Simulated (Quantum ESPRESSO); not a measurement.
# The (110) face of fcc Sr (8-atom slab): surface electronic structure, part 2 of 2

How far below the vacuum do the levels of the (110) face of fcc Sr (8-atom slab) lie, and where along the normal do they sit?

Quantum ESPRESSO 7.5; DFT, PBEsol, plane waves, ultrasoft GBRV pseudopotentials, scalar-relativistic.

So far, work function, upper face (eV): step 5 (planar potential and vacuum level) 2.60.

**7. Bands by layer**

The bands are solved at chosen points on the fixed potential, and their plane-wave coefficients give each state's share by layer.

Input file bands.in:

```
&control
  calculation = 'bands'
  prefix = 'pes'
  outdir = './tmp'
  pseudo_dir = './pp'
  verbosity = 'high'
/
&system
  ibrav = 0
  nat = 8
  ntyp = 1
  ecutwfc = 40.0
  ecutrho = 200.0
  occupations = 'smearing'
  nbnd = 65
  smearing = 'fd'
  degauss = 0.00367
/
&electrons
  conv_thr = 4.8e-08
  mixing_beta = 0.3
  electron_maxstep = 120
  mixing_mode = 'local-TF'
  diago_full_acc = .true.
/
ATOMIC_SPECIES
Sr 87.6200 sr_pbesol_v1.uspp.F.UPF
CELL_PARAMETERS angstrom
 6.084700210 0.000000000 0.000000000
 0.000000000 4.302534110 0.000000000
 0.000000000 0.000000000 28.058864850
ATOMIC_POSITIONS crystal
Sr 1.000000000 0.000000000 0.761955500
Sr 0.500000000 0.500000000 0.689355220
Sr 1.000000000 0.000000000 0.616519640
Sr 0.500000000 0.500000000 0.538334880
Sr 1.000000000 0.000000000 0.461665120
Sr 0.500000000 0.500000000 0.383480360
Sr 1.000000000 0.000000000 0.310644780
Sr 0.500000000 0.500000000 0.238044500
K_POINTS crystal
48
 0.50000000 0.00000000 0.00000000 1
 0.45000000 0.00000000 0.00000000 1
 0.40000000 0.00000000 0.00000000 1
 0.35000000 0.00000000 0.00000000 1
 0.30000000 0.00000000 0.00000000 1
 0.25000000 0.00000000 0.00000000 1
 ! [... 40 more points ...]
 0.50000000 0.07142857 0.00000000 1
 0.50000000 0.03571429 0.00000000 1
```

Launch:

```sh
> OMP_NUM_THREADS=1 mpirun -n 4 pw.x -nk 4 -in bands.in > bands.out
```

The job ended after 7.5 min (4 MPI ranks of Arm Neoverse V1, shared host).

A(k,E), total over k along the path and E. Zero: Fermi level.

Ten even steps from '_' (0.0 eV⁻¹) to '@' (14.2 eV⁻¹), each cell a mean:
```
####%%%%%%%%%%######**++==--::::----==++++++++++++++++******
@@##++++++++======----------------==++**####**++====++##@@@@
--==++====------======------------====--------==++****++==--
====++++******************######**++============++**++++====
============++++++**##%%%%%%%%%%%%##********##%%##**========
--------------------====----::----==**%%%%%%##++------------
____....::------::::::::--==--------========----::....______
....::--::................::========------------::::::......
------........______........::----::::......::------::------
--::................__......____________________..----------
--::....________..........__________________________..::----
__......................____________________________________
______..............________________________________________
____________________________________________________________
____________________________________________________________
____________________________________________________________
____________________________________________________________
____________________________________________________________
____________________________________________________________
____________________________________________________________
____________________________________________________________
____________________________________________________________
```
Columns: k along the path (Å⁻¹) from 0 to 2.49; rows upwards: E (eV) from -7.7 to 2.65.

A(k,E), top over k along the path and E. Zero: Fermi level.

Values in eV⁻¹, 12 rows by 16 columns, each cell a mean:
```
3.08 2.82 2.67 2.76 2.42 1.95 1.75 1.72 1.79 2.06 2.72 2.87 2.48 2.15 2.58 3.15
2.05 2.26 2.02 1.79 2.02 2.16 1.90 1.64 1.61 1.68 1.77 1.83 1.97 2.44 2.46 2.04
1.64 1.60 1.78 2.01 2.11 2.43 2.73 2.87 2.87 2.81 2.63 2.56 2.76 2.37 1.84 1.66
0.59 0.73 1.08 1.09 1.05 1.02 1.18 1.26 1.23 1.46 1.82 1.91 1.30 0.83 0.56 0.58
0.94 0.99 0.55 0.44 0.44 0.45 0.54 0.95 1.14 0.95 0.70 0.66 1.02 1.23 1.10 0.93
1.07 0.57 0.44 0.39 0.44 0.48 0.57 0.25 0.12 0.10 0.09 0.08 0.14 0.48 0.95 1.16
0.22 0.49 0.56 0.58 0.54 0.43 0.13 0.05 0.04 0.04 0.04 0.04 0.04 0.06 0.10 0.14
0.04 0.07 0.15 0.20 0.13 0.05 0.03 0.03 0.02 0.02 0.02 0.02 0.02 0.03 0.03 0.04
0.02 0.02 0.03 0.03 0.03 0.02 0.02 0.02 0.02 0.02 0.02 0.02 0.02 0.02 0.02 0.02
0.01 0.01 0.02 0.02 0.02 0.01 0.01 0.01 0.01 0.01 0.01 0.01 0.01 0.01 0.01 0.01
0.01 0.01 0.01 0.01 0.01 0.01 0.01 0.01 0.01 0.01 0.01 0.01 0.01 0.01 0.01 0.01
0.01 0.01 0.01 0.01 0.01 0.01 0.01 0.01 0.01 0.01 0.01 0.01 0.01 0.01 0.01 0.01
```
Columns: k along the path (Å⁻¹) from 0 to 2.49; rows upwards: E (eV) from -7.7 to 2.65.

A(k,E), middle over k along the path and E. Zero: Fermi level.

Ten even steps from '0' (0.01 eV⁻¹) to '9' (4.88 eV⁻¹), each cell a mean:
```
678876556664211112344444555555
864444443222211112345544333689
245433223333333234333322356422
433455555555678865443334665444
334344556778887787555568754333
222333333345322224699985322222
000122222222332233444333321000
112221111111134443333322222211
332110000011113333221123322333
221111111101111000000000233222
311100001111100000000000001333
011111110111000000000000000000
001111111100000000000000000000
000001110000000000000000000000
000000000000000000000000000000
000000000000000000000000000000
000000000000000000000000000000
000000000000000000000000000000
000000000000000000000000000000
000000000000000000000000000000
000000000000000000000000000000
000000000000000000000000000000
```
Columns: k along the path (Å⁻¹) from 0 to 2.49; rows upwards: E (eV) from -7.7 to 2.65.

Peaks of A(k,E) at the labelled points: for each region the eleven nearest the zero at most, each over 6 % of that point's highest, and the highest may be left out; weight and spread sum the levels within three half widths or 0.3 eV, so near peaks share levels. Peaks of the spectral function, the first 40 of 104 rows:

| point | weight on | E (eV) | A (1/eV) | weight near the peak | rms spread of levels (eV) |
| --- | --- | --- | --- | --- | --- |
| X | total | -2.3 | 5.696 | 4 | 0.133 |
| X | total | -2.06 | 5.985 | 6 | 0.287 |
| X | total | -1.62 | 5.57 | 6 | 0.337 |
| X | total | -1.24 | 5.214 | 4 | 0.198 |
| X | total | 0.1 | 5.945 | 4 | 0.139 |
| X | total | 0.36 | 6.454 | 6 | 0.266 |
| X | total | 0.74 | 6.793 | 6 | 0.267 |
| X | total | 1.02 | 7.485 | 6 | 0.206 |
| X | total | 1.2 | 7.194 | 4 | 0.112 |
| X | total | 2.1 | 16.84 | 14 | 0.201 |
| X | top | -2.06 | 1.72 | 1.587 | 0.272 |
| X | top | -1.62 | 1.68 | 1.706 | 0.325 |
| X | top | -1.24 | 1.214 | 1.069 | 0.194 |
| X | top | 0.1 | 1.891 | 1.234 | 0.139 |
| X | top | 0.36 | 1.86 | 1.8 | 0.268 |
| X | top | 0.74 | 1.851 | 1.402 | 0.248 |
| X | top | 1.24 | 2.61 | 1.211 | 0.093 |
| X | top | 1.94 | 4.346 | 3.116 | 0.17 |
| X | middle | -2.32 | 2.472 | 1.376 | 0.116 |
| X | middle | -1.62 | 1.814 | 1.792 | 0.312 |
| X | middle | -1.24 | 1.969 | 1.439 | 0.197 |
| X | middle | 0.36 | 2.055 | 1.674 | 0.249 |
| X | middle | 0.76 | 2.152 | 2.329 | 0.276 |
| X | middle | 1 | 2.779 | 1.649 | 0.139 |
| X | middle | 2.1 | 6.245 | 4.141 | 0.158 |
| Γ | total | -3.2 | 2.748 | 2 | 0.162 |
| Γ | total | -2.62 | 2.524 | 1 | 0 |
| Γ | total | -1.88 | 2.509 | 1 | 0 |
| Γ | total | -1.1 | 2.746 | 1 | 0 |
| Γ | total | -0.32 | 5.373 | 3 | 0.118 |
| Γ | total | 0.2 | 6.494 | 3 | 0.093 |
| Γ | total | 0.86 | 12.76 | 8 | 0.137 |
| Γ | total | 1.4 | 5.281 | 4 | 0.247 |
| Γ | total | 1.64 | 5.016 | 4 | 0.248 |
| Γ | total | 2.36 | 14.39 | 12 | 0.241 |
| Γ | total | 2.68 | 9.648 | 10 | 0.177 |
| Γ | top | -3.2 | 0.829 | 0.478 | 0.15 |
| Γ | top | -2.62 | 0.772 | 0.313 | 0 |
| Γ | top | -1.88 | 0.64 | 0.251 | 0 |
| Γ | top | -1.1 | 0.752 | 0.279 | 0 |

States with weight above 0.08 nearest the zero at X of the zone, within the window kept, -3.5 to 2.7 eV (levels that the program groups as degenerate share a row):

| E (eV) | weight, total | weight, top | weight, middle |
| --- | --- | --- | --- |
| -1.62 | 2.00 | 0.64 | 0.65 |
| -1.23 | 2.00 | 0.43 | 0.79 |
| 0.09 | 2.00 | 0.67 | 0.38 |
| 0.36 | 2.00 | 0.56 | 0.70 |
| 0.73 | 2.00 | 0.57 | 0.59 |
| 1.02 | 2.00 | 0.27 | 1.04 |
| 1.24 | 2.00 | 0.94 | 0.02 |
| 1.86 | 2.00 | 0.71 | 0.47 |
| 1.94 | 2.00 | 0.92 | 0.09 |
| 2.04 | 2.00 | 0.20 | 0.98 |

States with weight above 0.08 nearest the zero at Γ of the zone, within the window kept, -3.5 to 2.7 eV (levels that the program groups as degenerate share a row):

| E (eV) | weight, total | weight, top | weight, middle |
| --- | --- | --- | --- |
| -0.54 | 1.00 | 0.15 | 0.52 |
| -0.36 | 1.00 | 0.33 | 0.30 |
| -0.25 | 1.00 | 0.34 | 0.13 |
| 0.16 | 1.00 | 0.28 | 0.25 |
| 0.20 | 1.00 | 0.31 | 0.34 |
| 0.37 | 1.00 | 0.10 | 0.63 |
| 0.72 | 1.00 | 0.30 | 0.28 |
| 0.76 | 1.00 | 0.25 | 0.26 |
| 0.83 | 1.00 | 0.24 | 0.34 |
| 0.83 | 1.00 | 0.24 | 0.43 |

States with weight above 0.08 nearest the zero at Y of the zone, within the window kept, -3.5 to 2.7 eV (levels that the program groups as degenerate share a row):

| E (eV) | weight, total | weight, top | weight, middle |
| --- | --- | --- | --- |
| -1.08 | 2.00 | 0.61 | 0.35 |
| -0.79 | 2.00 | 0.45 | 0.99 |
| -0.47 | 2.00 | 0.66 | 0.44 |
| 0.36 | 2.00 | 0.56 | 0.65 |
| 0.49 | 2.00 | 0.41 | 0.62 |
| 0.50 | 2.00 | 0.97 | 0.01 |
| 0.70 | 2.00 | 0.32 | 1.18 |
| 0.86 | 2.00 | 0.74 | 0.30 |
| 1.01 | 2.00 | 0.20 | 1.07 |
| 1.15 | 2.00 | 0.19 | 1.28 |

States with weight above 0.08 nearest the zero at S of the zone, within the window kept, -3.5 to 2.7 eV (levels that the program groups as degenerate share a row):

| E (eV) | weight, total | weight, top | weight, middle |
| --- | --- | --- | --- |
| -1.02 | 2.00 | 0.32 | 1.02 |
| -0.68 | 2.00 | 0.62 | 0.31 |
| -0.09 | 2.00 | 0.58 | 0.79 |
| -0.06 | 2.00 | 0.77 | 0.12 |
| 0.02 | 2.00 | 0.28 | 0.89 |
| 0.04 | 2.00 | 0.06 | 1.69 |
| 0.36 | 2.00 | 0.78 | 0.35 |
| 0.50 | 2.00 | 0.51 | 0.64 |
| 0.78 | 2.00 | 0.60 | 0.55 |
| 1.02 | 2.00 | 0.69 | 0.51 |

**8. Other settings: self-consistent run: ecutwfc = 50**

This step: DFT, PBEsol, plane waves, ultrasoft GBRV pseudopotentials, scalar-relativistic; changed: ecutwfc = 50 (Quantum ESPRESSO 7.5).

Some settings are changed to see whether the read-outs move. It starts from the last accepted geometry of the run before, which hadn't met its force target.

Input file scf.in:

```
&control
  calculation = 'scf'
  prefix = 'pes'
  outdir = './tmp'
  pseudo_dir = './pp'
  tprnfor = .true.
/
&system
  ibrav = 0
  nat = 8
  ntyp = 1
  ecutwfc = 50.0
  ecutrho = 250.0
  occupations = 'smearing'
  nbnd = 65
  smearing = 'fd'
  degauss = 0.00367
/
&electrons
  conv_thr = 4.8e-08
  mixing_beta = 0.3
  electron_maxstep = 120
  mixing_mode = 'local-TF'
/
ATOMIC_SPECIES
Sr 87.6200 sr_pbesol_v1.uspp.F.UPF
CELL_PARAMETERS angstrom
 6.084700210 0.000000000 0.000000000
 0.000000000 4.302534110 0.000000000
 0.000000000 0.000000000 28.058864850
ATOMIC_POSITIONS crystal
Sr 1.000000000 0.000000000 0.761955500
Sr 0.500000000 0.500000000 0.689355220
Sr 1.000000000 0.000000000 0.616519640
Sr 0.500000000 0.500000000 0.538334880
Sr 1.000000000 0.000000000 0.461665120
Sr 0.500000000 0.500000000 0.383480360
Sr 1.000000000 0.000000000 0.310644780
Sr 0.500000000 0.500000000 0.238044500
K_POINTS automatic
6 10 1 0 0 0
```

Launch:

```sh
> OMP_NUM_THREADS=1 mpirun -n 4 pw.x -nk 4 -in scf.in > scf.out
```

It took 6.9 min on 4 MPI ranks.

This step gave:

* free energy: -7624.1411 eV
* Fermi energy: 2.079 eV

Against step 4 (now cutoff 680.3 eV and other density grid), the free energy moves by -1.1 meV an atom.

**9. Other settings: planar potential: ecutwfc = 50**

Input file pp.in:

```
&inputpp
  prefix = 'pes'
  outdir = './tmp'
  filplot = 'v.dat'
  plot_num = 11
/
```

Input file average.in:

```
1
v.dat
1.0
400
3
3.779
```

Launch:

```sh
> OMP_NUM_THREADS=1 pp.x -in pp.in > pp.out
> OMP_NUM_THREADS=1 average.x < average.in > average.out
```

It took 3.5 s on 1 MPI rank.

This step gave:

* work function, upper face: 2.608 eV
* work function, lower face: 2.608 eV

The planar mean, electrostatic potential oscillates, so the rows of the table below give means over windows of 2.1 Å about each position, cut where the curve ends. Its maxima inside the range that stand out by 2 % of the span (Å: eV): 7.7: -1.27, 9.8: -1.10, 11.9: -0.593, 14.0: -0.791, 16.2: -0.593, 18.3: -1.10, 20.3: -1.27. Its minima: 6.7: -8.34, 8.7: -8.02, 10.7: -8.06, 13.0: -8.02, 15.1: -8.02, 17.3: -8.06, 19.4: -8.02, 21.4: -8.34.

From the Fermi level. Planar mean, electrostatic potential against z; means over each step:

z (Å), planar mean, electrostatic potential (eV) and a bar from the least value:
```
     1.05       2.61 ##############################
     3.15       2.55 ##############################
     5.25       0.60 #####################
     7.35      -4.46 
     9.45      -4.25 #
    11.55      -3.70 ###
    13.65      -3.90 ##
    15.75      -3.77 ###
    17.85      -4.19 #
    19.95      -4.33 #
    22.05      -2.83 #######
    24.15       2.40 #############################
    26.25       2.60 ##############################
```

**10. Projected DOS and spectra: ecutwfc = 50**

Input file projwfc.in:

```
&projwfc
  prefix = 'pes'
  outdir = './tmp'
  filpdos = 'pes'
  ngauss = 0
  degauss = 0.01102
  DeltaE = 0.05
  Emin = -27.92
  Emax = 14.08
/
```

Launch:

```sh
> OMP_NUM_THREADS=1 mpirun -n 4 projwfc.x -in projwfc.in > projwfc.out
```

Run time: 6.4 s. Hardware: 4 MPI ranks.

This step gave:

| Item | Value |
| --- | --- |
| share of occupied states in no projected shell | 5.00e-4 of the occupied states in the window |
| DOS at the Fermi level | 11.76 states/eV/cell |

The DOS has structure finer than the step of the table below, so its rows give means over 1 eV, whole bins alone (the curve runs from -21.2 to 2.23 eV). Peaks (eV: height): total -19.2: 41.0, -18.6: 112, 0.7: 20.8; Sr 4d 0.7: 16.1; Sr 5p -18.5: 1.65, -1.3: 2.58, 0.1: 5.30, 2.0: 1.90; Sr 5s -3.0: 1.38, -2.6: 1.58, -1.7: 1.64, -1.2: 1.70; Sr 4p -19.2: 40.3, -18.6: 110.

Table of DOS by E, zero at the Fermi level; means over each step; values in states/eV/cell:

| E (eV) | total | Sr 4d | Sr 5p | Sr 5s | Sr 4p |
| --- | --- | --- | --- | --- | --- |
| -20 | 0.0274 | 1.5e-4 | 2.1e-4 | 4.8e-5 | 0.0270 |
| -19 | 34.3 | 0.257 | 0.429 | 0.0730 | 33.5 |
| -18 | 13.7 | 0.0927 | 0.232 | 0.0246 | 13.4 |
| -17 | 0 | 0 | 0 | 0 | 0 |
| -16 | 0 | 0 | 0 | 0 | 0 |
| -15 | 0 | 0 | 0 | 0 | 0 |
| -14 | 0 | 0 | 0 | 0 | 0 |
| -13 | 0 | 0 | 0 | 0 | 0 |
| -12 | 0 | 0 | 0 | 0 | 0 |
| -11 | 0 | 0 | 0 | 0 | 0 |
| -10 | 0 | 0 | 0 | 0 | 0 |
| -9 | 0 | 0 | 0 | 0 | 0 |
| -8 | 0 | 0 | 0 | 0 | 0 |
| -7 | 0 | 0 | 0 | 0 | 0 |
| -6 | 0 | 0 | 0 | 0 | 0 |
| -5 | 0 | 0 | 0 | 0 | 0 |
| -4 | 0.0526 | 1.2e-4 | 0.00530 | 0.0472 | 0 |
| -3 | 1.67 | 0.0540 | 0.528 | 1.09 | 0 |
| -2 | 3.67 | 0.563 | 1.65 | 1.45 | 0 |
| -1 | 6.60 | 2.90 | 2.23 | 1.45 | 0 |
| 0 | 12.3 | 8.26 | 3.38 | 0.562 | 0 |
| 1 | 18.4 | 14.7 | 3.20 | 0.254 | 0 |

Simulated valence spectra by photon energy, shown to 13 eV, since a deeper line would dwarf them at some energies; the 100 % can be that line's tail at the edge; this run's widths, added to any smearing of the DOS itself: Gaussian 0.3 eV, Lorentzian 0.2 eV. Intensity against binding energy, zero at the Fermi level; values in % of the maximum within 13 eV:

| binding energy (eV) | 21.2 eV | 150 eV | 900 eV | 1486.7 eV | 5950 eV |
| --- | --- | --- | --- | --- | --- |
| -1.0 | 2.20 | 2.40 | 2.68 | 2.91 | 3.11 |
| -0.5 | 6.53 | 6.73 | 6.98 | 7.20 | 6.48 |
| 0.0 | 63.0 | 62.7 | 61.7 | 60.8 | 44.6 |
| 0.5 | 95.5 | 95.9 | 97.7 | 98.5 | 86.4 |
| 1.0 | 69.9 | 74.1 | 79.9 | 85.8 | 99.8 |
| 1.5 | 34.7 | 41.9 | 48.1 | 56.3 | 86.8 |
| 2.0 | 15.8 | 23.7 | 29.7 | 38.4 | 75.5 |
| 2.5 | 7.13 | 14.7 | 20.0 | 28.1 | 65.6 |
| 3.0 | 2.91 | 8.84 | 12.9 | 19.3 | 50.6 |
| 3.5 | 1.11 | 3.65 | 5.61 | 8.45 | 22.3 |
| 4.0 | 0.566 | 1.19 | 1.85 | 2.56 | 5.04 |
| 4.5 | 0.393 | 0.824 | 1.37 | 1.87 | 3.22 |
| 5.0 | 0.295 | 0.689 | 1.22 | 1.69 | 2.77 |
| 5.5 | 0.231 | 0.620 | 1.17 | 1.64 | 2.62 |
| 6.0 | 0.186 | 0.586 | 1.17 | 1.65 | 2.61 |
| 6.5 | 0.154 | 0.573 | 1.19 | 1.70 | 2.68 |
| 7.0 | 0.129 | 0.575 | 1.24 | 1.78 | 2.80 |
| 7.5 | 0.110 | 0.590 | 1.31 | 1.89 | 2.97 |
| 8.0 | 0.0952 | 0.615 | 1.40 | 2.03 | 3.19 |
| 8.5 | 0.0830 | 0.650 | 1.52 | 2.20 | 3.45 |
| 9.0 | 0.0731 | 0.696 | 1.65 | 2.40 | 3.77 |
| 9.5 | 0.0648 | 0.754 | 1.81 | 2.65 | 4.16 |
| 10.0 | 0.0579 | 0.826 | 2.01 | 2.94 | 4.61 |
| 10.5 | 0.0520 | 0.913 | 2.25 | 3.29 | 5.17 |
| 11.0 | 0.0470 | 1.02 | 2.53 | 3.72 | 5.84 |
| 11.5 | - | 1.15 | 2.88 | 4.24 | 6.66 |
| 12.0 | - | 1.32 | 3.32 | 4.88 | 7.67 |
| 12.5 | - | 1.53 | 3.87 | 5.69 | 8.95 |

Spectra as before, but with a recipe of its own (widths, and in some runs the light), which changes peak heights and what is resolved: Gaussian 0.3 eV, Lorentzian 0.2 eV plus 0 times the binding energy, unpolarised light, analyser at 54.7°, emission 45° from the normal, Fermi edge at 300 K; some photon energies differ too.

Side by side:

| quantity | this run | base run | difference |
| --- | --- | --- | --- |
| DOS at the Fermi level (states/eV/cell) | 11.759 | 11.798 | -0.0395 |

**11. Results**

```
work function                                                                : 2.60 eV
states held at the top                                                       : 0.50 eV at Y (49 % on each face); 0.95 eV at Γ (44 % on each face); 1.00 eV at Γ (46 % on each face); 1.24 eV at X (47 % on each face)
Sr 4d centre of the filled part above −10 eV, from the plotted curve, middle : -0.77 eV
```

**Reading.** The Fermi level of the (110) face of fcc Sr (8-atom slab) lies 2.60 eV below the vacuum. 7 levels of weight over 0.3 between −3.0 and 2.7 eV at the labelled points keep to the outer layers (over 36 % in the top region, under 6 % in the middle), as surface states do (in so thin a slab a quantum-well level with a node in the middle can look the same); of these the nearest to the zero is at 0.50 eV (Y), an empty state that only inverse or two-photon photoemission would see. At 21.2 eV the valence spectrum has its highest listed peaks within 10.8 eV at 0.1 eV (Sr 4d) and 0.4 eV (Sr 4d). At 1486.7 eV the valence spectrum has its highest listed peaks within 13 eV at 0.2 eV (Sr 4d), 0.4 eV (Sr 4d), 0.8 eV (Sr 4d), 1.7 eV (mixed, Sr 5s leading) and 2.6 eV (Sr 5s), and the deeper Sr 4p line at 18.6 eV is higher still (without the spin–orbit splitting that a measurement shows). The shell named is the one with most of the intensity, cross sections included, not always the one with most states there. Small or evenly spaced maxima in the DOS and spectra can be ripples of the k-mesh or the slab's few quantum-well levels.

[Logs are printed without paths, hosts, clocks, repeated set-up lines and the standing remarks that a program may print on its own settings, such as how far it seeks lower states.]

[Hosts, paths, dates, database ids (printed as entryN), source tags and the programs' standing remarks are cut or masked in the printed files.]

[Maps of the electrostatic potential energy from the unnamed code leave out the sawtooth potential of an applied field or a dipole correction, so their vacuum need not be flat; work functions include it.]
